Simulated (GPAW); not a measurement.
Consider NaHCO2 (C2/c).

```cif
data_structure
_symmetry_space_group_name_H-M 'P 1'
_symmetry_Int_Tables_number 1
_cell_length_a 4.6755
_cell_length_b 4.6755
_cell_length_c 6.2346
_cell_angle_alpha 107.331
_cell_angle_beta 107.331
_cell_angle_gamma 95.248
_cell_volume 121.74
loop_
_atom_site_label
_atom_site_type_symbol
_atom_site_fract_x
_atom_site_fract_y
_atom_site_fract_z
_atom_site_occupancy
Na1 Na 0.86253 0.13747 0.25000 1
Na2 Na 0.13747 0.86253 0.75000 1
O3 O 0.05450 0.67038 0.31969 1
O4 O 0.32963 0.94550 0.18031 1
O5 O 0.67038 0.05450 0.81969 1
O6 O 0.94550 0.32963 0.68031 1
C7 C 0.27658 0.72342 0.25000 1
C8 C 0.72342 0.27658 0.75000 1
H9 H 0.43770 0.56230 0.25000 1
H10 H 0.56230 0.43770 0.75000 1
```

Absorber: atom 3, with 1 C at 1.27 Å (terminal, site symmetry 1). Method: GPAW, LDA, full core hole (charged cell), 10-atom cell with 4.7 Å between holes, 5×5×4 k points, dipole transitions, Gaussian full width 0.9 eV up to 4 eV, rising linearly to 3.5 eV at 25 eV.

Predict the near-edge structure at the O K edge.

Main maxima up to 24 eV above the zero (height): 0.0 eV (2.34) and 8.8 eV (2.13). A K edge sees empty p states on the absorber. The total-energy difference plus the lowest empty eigenvalue puts the zero at 535.71 eV. One term is added: -8.83 eV, since the hole is spin-paired here and a spin-polarised one costs that much less in the free atom (computed apart). The photon energy is then 526.88 eV. The functional and the charged cell's background leave an error in such absolute values: in the free atom LDA prices this hole 4.1 eV below PBE (computed apart), and PBE is itself good to a few eV.

The O K spectrum (energy from the lowest empty level; intensity scaled to a mean of 1 over the first 20 eV; polarised curves are means over the symmetry-equivalent atoms):

```csv
E (eV),isotropic,ε ∥ x,ε ∥ y,ε ∥ z
-2.0,0.00,0.00,0.00,0.00
-1.5,0.00,0.00,0.00,0.00
-1.0,0.06,0.02,0.00,0.16
-0.5,0.87,0.30,0.00,2.32
0.0,2.34,0.80,0.01,6.22
0.5,1.14,0.39,0.00,3.03
1.0,0.10,0.04,0.00,0.27
1.5,0.00,0.00,0.00,0.01
2.0,0.03,0.03,0.04,0.04
2.5,0.15,0.13,0.18,0.14
3.0,0.28,0.31,0.36,0.15
3.5,0.41,0.56,0.54,0.12
4.0,0.47,0.55,0.65,0.21
4.5,0.80,0.88,1.10,0.42
5.0,1.08,1.32,1.45,0.47
5.5,1.26,1.49,1.76,0.52
6.0,1.47,1.73,1.91,0.77
6.5,1.60,2.00,1.76,1.04
7.0,1.65,2.31,1.43,1.23
7.5,1.77,2.81,1.23,1.27
8.0,1.92,3.44,1.13,1.19
8.5,2.08,4.05,1.09,1.10
9.0,2.11,4.18,1.08,1.08
9.5,1.89,3.51,1.10,1.07
10.0,1.62,2.59,1.21,1.05
10.5,1.45,1.96,1.37,1.01
11.0,1.35,1.64,1.46,0.95
11.5,1.25,1.51,1.38,0.86
12.0,1.14,1.45,1.21,0.76
12.5,1.04,1.37,1.05,0.69
13.0,0.94,1.23,0.96,0.64
13.5,0.87,1.07,0.92,0.61
14.0,0.81,0.93,0.90,0.61
14.5,0.78,0.83,0.90,0.61
15.0,0.76,0.77,0.90,0.60
15.5,0.73,0.72,0.90,0.59
16.0,0.72,0.68,0.89,0.58
16.5,0.71,0.66,0.88,0.60
17.0,0.72,0.64,0.87,0.64
17.5,0.72,0.64,0.85,0.69
18.0,0.72,0.62,0.80,0.74
18.5,0.71,0.60,0.74,0.77
19.0,0.68,0.58,0.68,0.78
19.5,0.65,0.56,0.62,0.78
20.0,0.64,0.56,0.58,0.77
20.5,0.63,0.56,0.56,0.77
21.0,0.63,0.57,0.57,0.76
21.5,0.63,0.57,0.58,0.75
22.0,0.63,0.57,0.59,0.73
22.5,0.61,0.55,0.59,0.70
23.0,0.59,0.53,0.58,0.67
23.5,0.57,0.51,0.57,0.63
24.0,0.55,0.50,0.55,0.61
24.5,0.54,0.49,0.53,0.60
25.0,0.54,0.48,0.52,0.61
25.5,0.54,0.49,0.50,0.62
26.0,0.55,0.50,0.49,0.64
26.5,0.56,0.52,0.49,0.66
27.0,0.57,0.54,0.49,0.69
27.5,0.58,0.55,0.49,0.71
28.0,0.60,0.56,0.50,0.73
28.5,0.61,0.57,0.51,0.75
29.0,0.62,0.58,0.52,0.77
29.5,0.63,0.57,0.53,0.77
30.0,0.62,0.56,0.54,0.76
30.5,0.61,0.55,0.55,0.74
31.0,0.60,0.54,0.56,0.70
31.5,0.59,0.53,0.57,0.65
32.0,0.57,0.53,0.58,0.60
```

The holes are only 4.7 Å apart, so the shape is probably not converged with cell size; no larger cell was run here. The mesh is coarse (0.29 Å⁻¹ between points), so small maxima may be mesh ripples. Lifetime broadening is put in by hand, and intensities beyond about 20 eV depend on it and on the partial waves; weight that the partial waves miss at high energy is lost. The structure is a computed Materials Project entry and may be a hypothetical form.

Wall times of the underlying runs (GPAW, LDA, NaHCO2, 10 atoms, cutoff 500 eV), all on 4 MPI ranks of Intel Xeon Platinum 8488C (Sapphire Rapids), shared host:

| run | k-mesh | spectrum's k-mesh | empty bands | core hole | wall time |
| --- | --- | --- | --- | --- | --- |
| SCF | 5×5×4 | – | – | – | 27 s |
| core-level spectrum | 4×4×3 | 5×5×4 | 75 | FCH | 53 s |

[Banner, clock and machine lines of the logs are left out without a mark of their own.]

[Logs are printed without paths, hosts, clocks, repeated set-up lines and the standing remarks that a program may print on its own settings, such as how far it seeks lower states.]

[Hosts, paths, dates, database ids (printed as entryN), source tags and the programs' standing remarks are cut or masked in the printed files.]

[Lists of maxima count a maximum above −3 eV only where it reaches 4 % of the highest in the window and stands out from its surroundings by 2 % of it (1.5 % where it reaches 55 %); shoulders and weaker maxima are passed over, and of the rest the first, up to two pre-edge ones and the few strongest are named.]
